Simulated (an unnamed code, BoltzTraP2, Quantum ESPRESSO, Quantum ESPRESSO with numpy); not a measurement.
# AlP: band edges in two programs, part 2 of 4

Aim: do two plane-wave programs agree on the gap, masses and deformation potentials of AlP?

Quantum ESPRESSO 7.5 and the unnamed code; DFT LDA, scalar-relativistic, plane waves, GBRV ultrasoft pseudopotentials (the session's first sound run).

So far, gap on the ground-state mesh (eV): step 2 (ground state, Quantum ESPRESSO) 1.43.

The database entry behind the starting cell differs from later determinations by our own check (0.1 to 0.3 % short, probably kX units), so it need not match the best structure at ambient conditions.

**3. Bands over the whole zone, Quantum ESPRESSO**

Transport needs the bands over the whole zone. They are solved at fixed density on 20×20×20 points, with empty bands.

File nscf.in:

```
&control
  verbosity = 'high'
   calculation = 'nscf'
   prefix = 'x'
   outdir = './tmp'
   pseudo_dir = './pseudo'
/
&system
  nbnd = 12
   ibrav = 0
   nat = 2
   ntyp = 2
   ecutwfc = 40.0
   ecutrho = 240.0
   occupations = 'fixed'
/
&electrons
  diago_full_acc = .true.
  diago_thr_init = 1.0d-9
   conv_thr = 1.0d-12
   mixing_beta = 0.7
   electron_maxstep = 100
/
ATOMIC_SPECIES
 Al     26.9815  Al.upf
 P      30.9738  P.upf
CELL_PARAMETERS angstrom
     0.000000000    2.725500000    2.725500000
     2.725500000    0.000000000    2.725500000
     2.725500000    2.725500000    0.000000000
ATOMIC_POSITIONS crystal
 Al     0.000000000   0.000000000   0.000000000
 P      0.250000000   0.250000000   0.250000000
K_POINTS automatic
 20 20 20 0 0 0
```

On the command line:

```console
$ OMP_NUM_THREADS=1 mpirun -n 4 pw.x -nk 4 -in nscf.in > nscf.out
```

The log of the run:

```text
[banner, memory and clock lines left out]
Program PWSCF v.7.5

     Atomic positions and unit cell read from directory:
     ./tmp/x.save/

     Message from routine setup:
     using ibrav=0 with symmetry is DISCOURAGED, use correct ibrav instead

     G-vector sticks info

     bravais-lattice index     =            0
     lattice parameter (alat)  =       7.2838  a.u.
     unit-cell volume          =     273.2531 (a.u.)^3
     number of atoms/cell      =            2
     number of atomic types    =            2
     number of electrons       =         8.00
     number of Kohn-Sham states=           12
     kinetic-energy cutoff     =      40.0000  Ry
     charge density cutoff     =     240.0000  Ry
     Exchange-correlation=  SLA  PZ   NOGX NOGC
                           (   1   1   0   0   0   0   0)

     celldm(1)=   7.283834  celldm(2)=   0.000000  celldm(3)=   0.000000
     celldm(4)=   0.000000  celldm(5)=   0.000000  celldm(6)=   0.000000

     crystal axes: (cart. coord. in units of alat)
               a(1) = (   0.000000   0.707107   0.707107 )
               a(2) = (   0.707107   0.000000   0.707107 )
               a(3) = (   0.707107   0.707107   0.000000 )

     reciprocal axes: (cart. coord. in units 2 pi/alat)
               b(1) = ( -0.707107  0.707107  0.707107 )
               b(2) = (  0.707107 -0.707107  0.707107 )
               b(3) = (  0.707107  0.707107 -0.707107 )

     PseudoPot. # 1 for Al read from file:
     ./pseudo/Al.upf
     Pseudo is Ultrasoft + core correction, Zval =  3.0
     Using radial grid of  893 points,  3 beta functions with:
                l(1) =   0
                l(2) =   1
                l(3) =   2
     Q(r) pseudized with  8 coefficients,  rinner =    0.900   0.900   0.900
                                                       0.900   0.900

     PseudoPot. # 2 for P  read from file:
     ./pseudo/P.upf
     Pseudo is Ultrasoft + core correction, Zval =  5.0
     Using radial grid of  903 points,  6 beta functions with:
                l(1) =   0
                l(2) =   0
                l(3) =   1
                l(4) =   1
                l(5) =   2
                l(6) =   2
     Q(r) pseudized with  8 coefficients,  rinner =    1.300   1.300   1.300
                                                       1.300   1.300

     atomic species   valence    mass     pseudopotential
     Al                3.00    26.98150     Al( 1.00)
     P                 5.00    30.97380     P ( 1.00)

     24 Sym. Ops. (no inversion) found

   Cartesian axes

     site n.     atom                  positions (alat units)
         1        Al     tau(   1) = (   0.0000000   0.0000000   0.0000000  )
         2        P      tau(   2) = (   0.3535534   0.3535534   0.3535534  )

   Crystallographic axes

     site n.     atom                  positions (cryst. coord.)
         1        Al     tau(   1) = (  0.0000000  0.0000000  0.0000000  )
         2        P      tau(   2) = (  0.2500000  0.2500000  0.2500000  )

     number of k points=   256
                       cart. coord. in units 2pi/alat
        k(    1) = (   0.0000000   0.0000000   0.0000000), wk =   0.0002500
        k(    2) = (   0.0353553   0.0353553  -0.0353553), wk =   0.0020000
        k(    3) = (   0.0707107   0.0707107  -0.0707107), wk =   0.0020000
        k(    4) = (   0.1060660   0.1060660  -0.1060660), wk =   0.0020000
        k(    5) = (   0.1414214   0.1414214  -0.1414214), wk =   0.0020000
        k(    6) = (   0.1767767   0.1767767  -0.1767767), wk =   0.0020000
        [...]

                       cryst. coord.
        k(    1) = (   0.0000000   0.0000000   0.0000000), wk =   0.0002500
        k(    2) = (  -0.0000000  -0.0000000   0.0500000), wk =   0.0020000
        k(    3) = (  -0.0000000  -0.0000000   0.1000000), wk =   0.0020000
        k(    4) = (   0.0000000   0.0000000   0.1500000), wk =   0.0020000
        k(    5) = (  -0.0000000  -0.0000000   0.2000000), wk =   0.0020000
        k(    6) = (   0.0000000   0.0000000   0.2500000), wk =   0.0020000
        [...]

     Dense  grid:    17153 G-vectors     FFT dimensions: (  36,  36,  36)

     Smooth grid:     9377 G-vectors     FFT dimensions: (  30,  30,  30)

     The potential is recalculated from file :
     ./tmp/x.save/charge-density

     Starting wfcs are    8 randomized atomic wfcs +    4 random wfcs

     Band Structure Calculation
     Davidson diagonalization with overlap

     Computing kpt #:     1  of    64 on this pool

     Computing kpt #:     2  of    64 on this pool

     Computing kpt #:     3  of    64 on this pool

     Computing kpt #:     4  of    64 on this pool

     Computing kpt #:     5  of    64 on this pool

     Computing kpt #:     6  of    64 on this pool

     Computing kpt #:     7  of    64 on this pool

     Computing kpt #:     8  of    64 on this pool

     Computing kpt #:     9  of    64 on this pool

     Computing kpt #:    10  of    64 on this pool

     Computing kpt #:    11  of    64 on this pool

     Computing kpt #:    12  of    64 on this pool

     Computing kpt #:    13  of    64 on this pool

     Computing kpt #:    14  of    64 on this pool

     Computing kpt #:    15  of    64 on this pool

     Computing kpt #:    16  of    64 on this pool

[...]
Computing kpt #:    57  of    64 on this pool

     Computing kpt #:    58  of    64 on this pool

     Computing kpt #:    59  of    64 on this pool

     Computing kpt #:    60  of    64 on this pool

     Computing kpt #:    61  of    64 on this pool

     Computing kpt #:    62  of    64 on this pool

     Computing kpt #:    63  of    64 on this pool

     Computing kpt #:    64  of    64 on this pool

     ethr =  1.00E-09,  avg # of iterations = 64.4

     End of band structure calculation

          k = 0.0000 0.0000 0.0000 (  1211 PWs)   bands (ev):

    -6.6916   4.8770   4.8770   4.8770   7.9882   9.3297   9.3297   9.3297
    13.6773  13.6773  14.7844  16.9762

          k = 0.0354 0.0354-0.0354 (  1209 PWs)   bands (ev):

    -6.6633   4.6146   4.8499   4.8499   8.1647   9.3577   9.3825   9.3825
    13.5598  13.5598  14.9258  16.8345

          k = 0.0707 0.0707-0.0707 (  1191 PWs)   bands (ev):

    -6.5793   3.9928   4.7749   4.7749   8.4040   9.5247   9.5247   9.5864
    13.3008  13.3008  15.2867  16.5462

          k = 0.1061 0.1061-0.1061 (  1173 PWs)   bands (ev):

    -6.4417   3.2274   4.6671   4.6671   8.3887   9.7094   9.7094  10.1608
    13.0629  13.0629  15.5099  16.5694

     [... levels at further points cut ...]
          k =-0.7071 0.3536 0.0000 (  1176 PWs)   bands (ev):

    -4.2480  -0.1234   1.6305   1.9836   9.1053  10.7017  10.8852  11.1271
    15.9821  16.6966  18.0324  18.9525

     highest occupied, lowest unoccupied level (ev):     4.8770    6.3113

     XML data file, pseudopotentials, collected wavefunctions
```

Numbers from this step:

```yaml
gap_on_the_band_mesh: 1.434 eV
```

**4. Effective masses, Quantum ESPRESSO**

Central differences along 13 directions give the curvature at each extremum. Two step lengths are used, which the caption names.

bands.in, as its differences from nscf.in of step 3:

```diff
@@ -2,3 +2,3 @@
   verbosity = 'high'
-   calculation = 'nscf'
+   calculation = 'bands'
    prefix = 'x'
@@ -33,3 +33,12 @@
  P      0.250000000   0.250000000   0.250000000
-K_POINTS automatic
- 20 20 20 0 0 0
+K_POINTS crystal
+ 106
+   0.000000000 -0.500000000 -0.500000000 1
+   0.000000000 -0.482648928 -0.482648928 1
+   0.017351072 -0.500000000 -0.482648928 1
+   0.017351072 -0.482648928 -0.500000000 1
+   0.012269061 -0.487730939 -0.475461879 1
+  -0.012269061 -0.487730939 -0.500000000 1
+   0.012269061 -0.475461879 -0.487730939 1
+  -0.012269061 -0.500000000 -0.487730939 1
+      [... 98 more points cut here ...]
```

On the command line:

```console
$ OMP_NUM_THREADS=1 mpirun -n 4 pw.x -nk 4 -in bands.in > bands.out
```

The log of the run:

```text
[banner, memory and clock lines left out]
Program PWSCF v.7.5

     Atomic positions and unit cell read from directory:
     ./tmp/x.save/

     Message from routine setup:
     using ibrav=0 with symmetry is DISCOURAGED, use correct ibrav instead

     G-vector sticks info

     bravais-lattice index     =            0
     lattice parameter (alat)  =       7.2838  a.u.
     unit-cell volume          =     273.2531 (a.u.)^3
     number of atoms/cell      =            2
     number of atomic types    =            2
     number of electrons       =         8.00
     number of Kohn-Sham states=           12
     kinetic-energy cutoff     =      40.0000  Ry
     charge density cutoff     =     240.0000  Ry
     Exchange-correlation=  SLA  PZ   NOGX NOGC
                           (   1   1   0   0   0   0   0)

     celldm(1)=   7.283834  celldm(2)=   0.000000  celldm(3)=   0.000000
     celldm(4)=   0.000000  celldm(5)=   0.000000  celldm(6)=   0.000000

     crystal axes: (cart. coord. in units of alat)
               a(1) = (   0.000000   0.707107   0.707107 )
               a(2) = (   0.707107   0.000000   0.707107 )
               a(3) = (   0.707107   0.707107   0.000000 )

     reciprocal axes: (cart. coord. in units 2 pi/alat)
               b(1) = ( -0.707107  0.707107  0.707107 )
               b(2) = (  0.707107 -0.707107  0.707107 )
               b(3) = (  0.707107  0.707107 -0.707107 )

     PseudoPot. # 1 for Al read from file:
     ./pseudo/Al.upf
     Pseudo is Ultrasoft + core correction, Zval =  3.0
     Using radial grid of  893 points,  3 beta functions with:
                l(1) =   0
                l(2) =   1
                l(3) =   2
     Q(r) pseudized with  8 coefficients,  rinner =    0.900   0.900   0.900
                                                       0.900   0.900

     PseudoPot. # 2 for P  read from file:
     ./pseudo/P.upf
     Pseudo is Ultrasoft + core correction, Zval =  5.0
     Using radial grid of  903 points,  6 beta functions with:
                l(1) =   0
                l(2) =   0
                l(3) =   1
                l(4) =   1
                l(5) =   2
                l(6) =   2
     Q(r) pseudized with  8 coefficients,  rinner =    1.300   1.300   1.300
                                                       1.300   1.300

     atomic species   valence    mass     pseudopotential
     Al                3.00    26.98150     Al( 1.00)
     P                 5.00    30.97380     P ( 1.00)

     24 Sym. Ops. (no inversion) found

   Cartesian axes

     site n.     atom                  positions (alat units)
         1        Al     tau(   1) = (   0.0000000   0.0000000   0.0000000  )
         2        P      tau(   2) = (   0.3535534   0.3535534   0.3535534  )

   Crystallographic axes

     site n.     atom                  positions (cryst. coord.)
         1        Al     tau(   1) = (  0.0000000  0.0000000  0.0000000  )
         2        P      tau(   2) = (  0.2500000  0.2500000  0.2500000  )

     number of k points=   106
                       cart. coord. in units 2pi/alat
        k(    1) = (  -0.7071068   0.0000000   0.0000000), wk =   0.0188679
        k(    2) = (  -0.6825687  -0.0000000   0.0000000), wk =   0.0188679
        k(    3) = (  -0.7071068   0.0245381  -0.0000000), wk =   0.0188679
        k(    4) = (  -0.7071068  -0.0000000   0.0245381), wk =   0.0188679
        k(    5) = (  -0.6897557   0.0173511   0.0000000), wk =   0.0188679
        k(    6) = (  -0.6897557  -0.0173511   0.0000000), wk =   0.0188679
        [...]

                       cryst. coord.
        k(    1) = (   0.0000000  -0.5000000  -0.5000000), wk =   0.0188679
        k(    2) = (   0.0000000  -0.4826489  -0.4826489), wk =   0.0188679
        k(    3) = (   0.0173511  -0.5000000  -0.4826489), wk =   0.0188679
        k(    4) = (   0.0173511  -0.4826489  -0.5000000), wk =   0.0188679
        k(    5) = (   0.0122691  -0.4877309  -0.4754619), wk =   0.0188679
        k(    6) = (  -0.0122691  -0.4877309  -0.5000000), wk =   0.0188679
        [...]

     Dense  grid:    17153 G-vectors     FFT dimensions: (  36,  36,  36)

     Smooth grid:     9377 G-vectors     FFT dimensions: (  30,  30,  30)

     The potential is recalculated from file :
     ./tmp/x.save/charge-density

     Starting wfcs are    8 randomized atomic wfcs +    4 random wfcs

     Band Structure Calculation
     Davidson diagonalization with overlap

     Computing kpt #:     1  of    27 on this pool

     Computing kpt #:     2  of    27 on this pool

     Computing kpt #:     3  of    27 on this pool

     Computing kpt #:     4  of    27 on this pool

     Computing kpt #:     5  of    27 on this pool

     Computing kpt #:     6  of    27 on this pool

     Computing kpt #:     7  of    27 on this pool

     Computing kpt #:     8  of    27 on this pool

     Computing kpt #:     9  of    27 on this pool

     Computing kpt #:    10  of    27 on this pool

     Computing kpt #:    11  of    27 on this pool

     Computing kpt #:    12  of    27 on this pool

     Computing kpt #:    13  of    27 on this pool

     Computing kpt #:    14  of    27 on this pool

     Computing kpt #:    15  of    27 on this pool

     Computing kpt #:    16  of    27 on this pool

[...]
Computing kpt #:    20  of    27 on this pool

     Computing kpt #:    21  of    27 on this pool

     Computing kpt #:    22  of    27 on this pool

     Computing kpt #:    23  of    27 on this pool

     Computing kpt #:    24  of    27 on this pool

     Computing kpt #:    25  of    27 on this pool

     Computing kpt #:    26  of    27 on this pool

     Computing kpt #:    27  of    27 on this pool

     ethr =  1.00E-09,  avg # of iterations = 64.2

     End of band structure calculation

          k =-0.7071 0.0000 0.0000 (  1162 PWs)   bands (ev):

    -4.3012  -0.5182   2.7267   2.7267   6.3113   7.1949  15.7585  15.7585
    16.6878  16.8540  16.8540  17.7010

          k =-0.6826-0.0000 0.0000 (  1162 PWs)   bands (ev):

    -4.3149  -0.4996   2.7310   2.7310   6.3190   7.2024  15.6658  15.6658
    16.6461  16.9490  16.9490  17.6390

          k =-0.7071 0.0245-0.0000 (  1162 PWs)   bands (ev):

    -4.3006  -0.5146   2.7123   2.7150   6.3364   7.2202  15.6769  15.7446
    16.4303  16.8266  17.0868  17.7759

          k =-0.7071-0.0000 0.0245 (  1162 PWs)   bands (ev):

    -4.3006  -0.5146   2.7123   2.7150   6.3364   7.2202  15.6769  15.7446
    16.4303  16.8266  17.0868  17.7759

     [... levels at further points cut ...]
          k = 0.0106-0.0106-0.0106 (  1209 PWs)   bands (ev):

    -6.6890   4.8516   4.8745   4.8745   8.0068   9.3312   9.3346   9.3346
    13.6659  13.6659  14.7975  16.9623

     XML data file, pseudopotentials, collected wavefunctions
```

This step gave:

- gap: 1.434 eV
- least direct gap at the extrema: 3.111 eV

Principal masses from central differences at 0.008 and 0.03 1/Å; none where several bands meet, where no mass tensor could be fitted or where the gap at the point is too small for a parabola; 0.04 and 0.08 1/Å away from Γ, where the plane-wave count jumps with k. Band extrema:

| band | point | k1 | k2 | k3 | valleys in the zone | degeneracy | E - E_VBM (eV) | direct gap there (eV) | m1 (m_e) | m2 (m_e) | m3 (m_e) | DOS mass of one valley (m_e) | conductivity mass (m_e) | non-parabolicity (1/eV) |
| --- | --- | --- | --- | --- | --- | --- | --- | --- | --- | --- | --- | --- | --- | --- |
| conduction | X | 0 | -0.5 | -0.5 | 3 | 1 | 1.434 | 3.584 | 0.246 | 0.246 | 0.783 | 0.362 | 0.319 | - |
| valence | Γ | 0 | 0 | 0 | 1 | 3 | 0 | 3.111 | - | - | - | - | - | - |

Cartesian directions of the cell. Directional masses, by row:

| band | point | branch from the edge | offset from the edge (eV) | m along 100 (m_e) | m along 010 (m_e) | m along 001 (m_e) | m along 110 (m_e) | m along 101 (m_e) | m along 011 (m_e) | m along 111 (m_e) |
| --- | --- | --- | --- | --- | --- | --- | --- | --- | --- | --- |
| conduction | X | 1 | 0 | 0.795 | 0.243 | 0.243 | 0.372 | 0.372 | 0.249 | 0.32 |
| valence | Γ | 1 | 0 | 0.533 | 0.533 | 0.533 | 6.42 | 6.42 | 6.42 | 1.37 |
| valence | Γ | 2 | 0 | 0.533 | 0.533 | 0.533 | 0.533 | 0.533 | 0.533 | 1.37 |
| valence | Γ | 3 | 0 | 0.193 | 0.193 | 0.193 | 0.145 | 0.145 | 0.145 | 0.134 |

The refined gap is 1.434 eV, within a few meV of the value on the ground-state mesh. The valence top is threefold here, which spin–orbit coupling would split.

**5. Transport from the interpolated bands, Quantum ESPRESSO**

Boltzmann transport with one relaxation time: doping only moves the chemical potential, and τ drops out of the Seebeck and Hall coefficients.

This step: DFT LDA, scalar-relativistic, plane waves, GBRV ultrasoft pseudopotentials (Quantum ESPRESSO with numpy post-processing).

This step gave:

- hole density-of-states mass at 300 K: 2.27 m_e, all valleys
- electron density-of-states mass at 300 K: 0.771 m_e, all valleys; rough where light
- gap used: 1.434 eV

Mean of the diagonal. The Seebeck coefficient by n-type doping:

| n-type doping (cm^-3) | 300 K (μV/K) | 600 K (μV/K) | 900 K (μV/K) |
| --- | --- | --- | --- |
| 1.0e17 | -655 | -747 | -755 |
| 1.0e18 | -457 | -549 | -607 |
| 3.0e18 | -363 | -455 | -513 |
| 1.0e19 | -262 | -352 | -410 |
| 3.0e19 | -176 | -261 | -317 |
| 1.0e20 | -98.5 | -169 | -221 |
| 3.0e20 | -53.1 | -102 | -144 |
| 1.0e21 | -28.5 | -56.9 | -84.6 |

Mean of the diagonal. Table of Seebeck coefficient by p-type doping:

| p-type doping (cm^-3) | 300 K (μV/K) | 600 K (μV/K) | 900 K (μV/K) |
| --- | --- | --- | --- |
| 1.0e17 | 801 | 882 | 814 |
| 1.0e18 | 603 | 683 | 733 |
| 3.0e18 | 508 | 589 | 640 |
| 1.0e19 | 405 | 485 | 536 |
| 3.0e19 | 311 | 391 | 442 |
| 1.0e20 | 210 | 289 | 340 |
| 3.0e20 | 125 | 200 | 248 |
| 1.0e21 | 63 | 116 | 157 |

Settings: bands on 20×20×20 points, 1607 star functions (5 a point), sums on 120×120×120; no shift of the gap.

(Part 2 of 4 ends here.)

[Launcher and loader lines and one remark on files are left out of these logs.]

[Logs are printed without paths, hosts, clocks, repeated set-up lines and the standing remarks that a program may print on its own settings, such as how far it seeks lower states.]

[Hosts, paths, dates, database ids (printed as entryN), source tags and the programs' standing remarks are cut or masked in the printed files.]
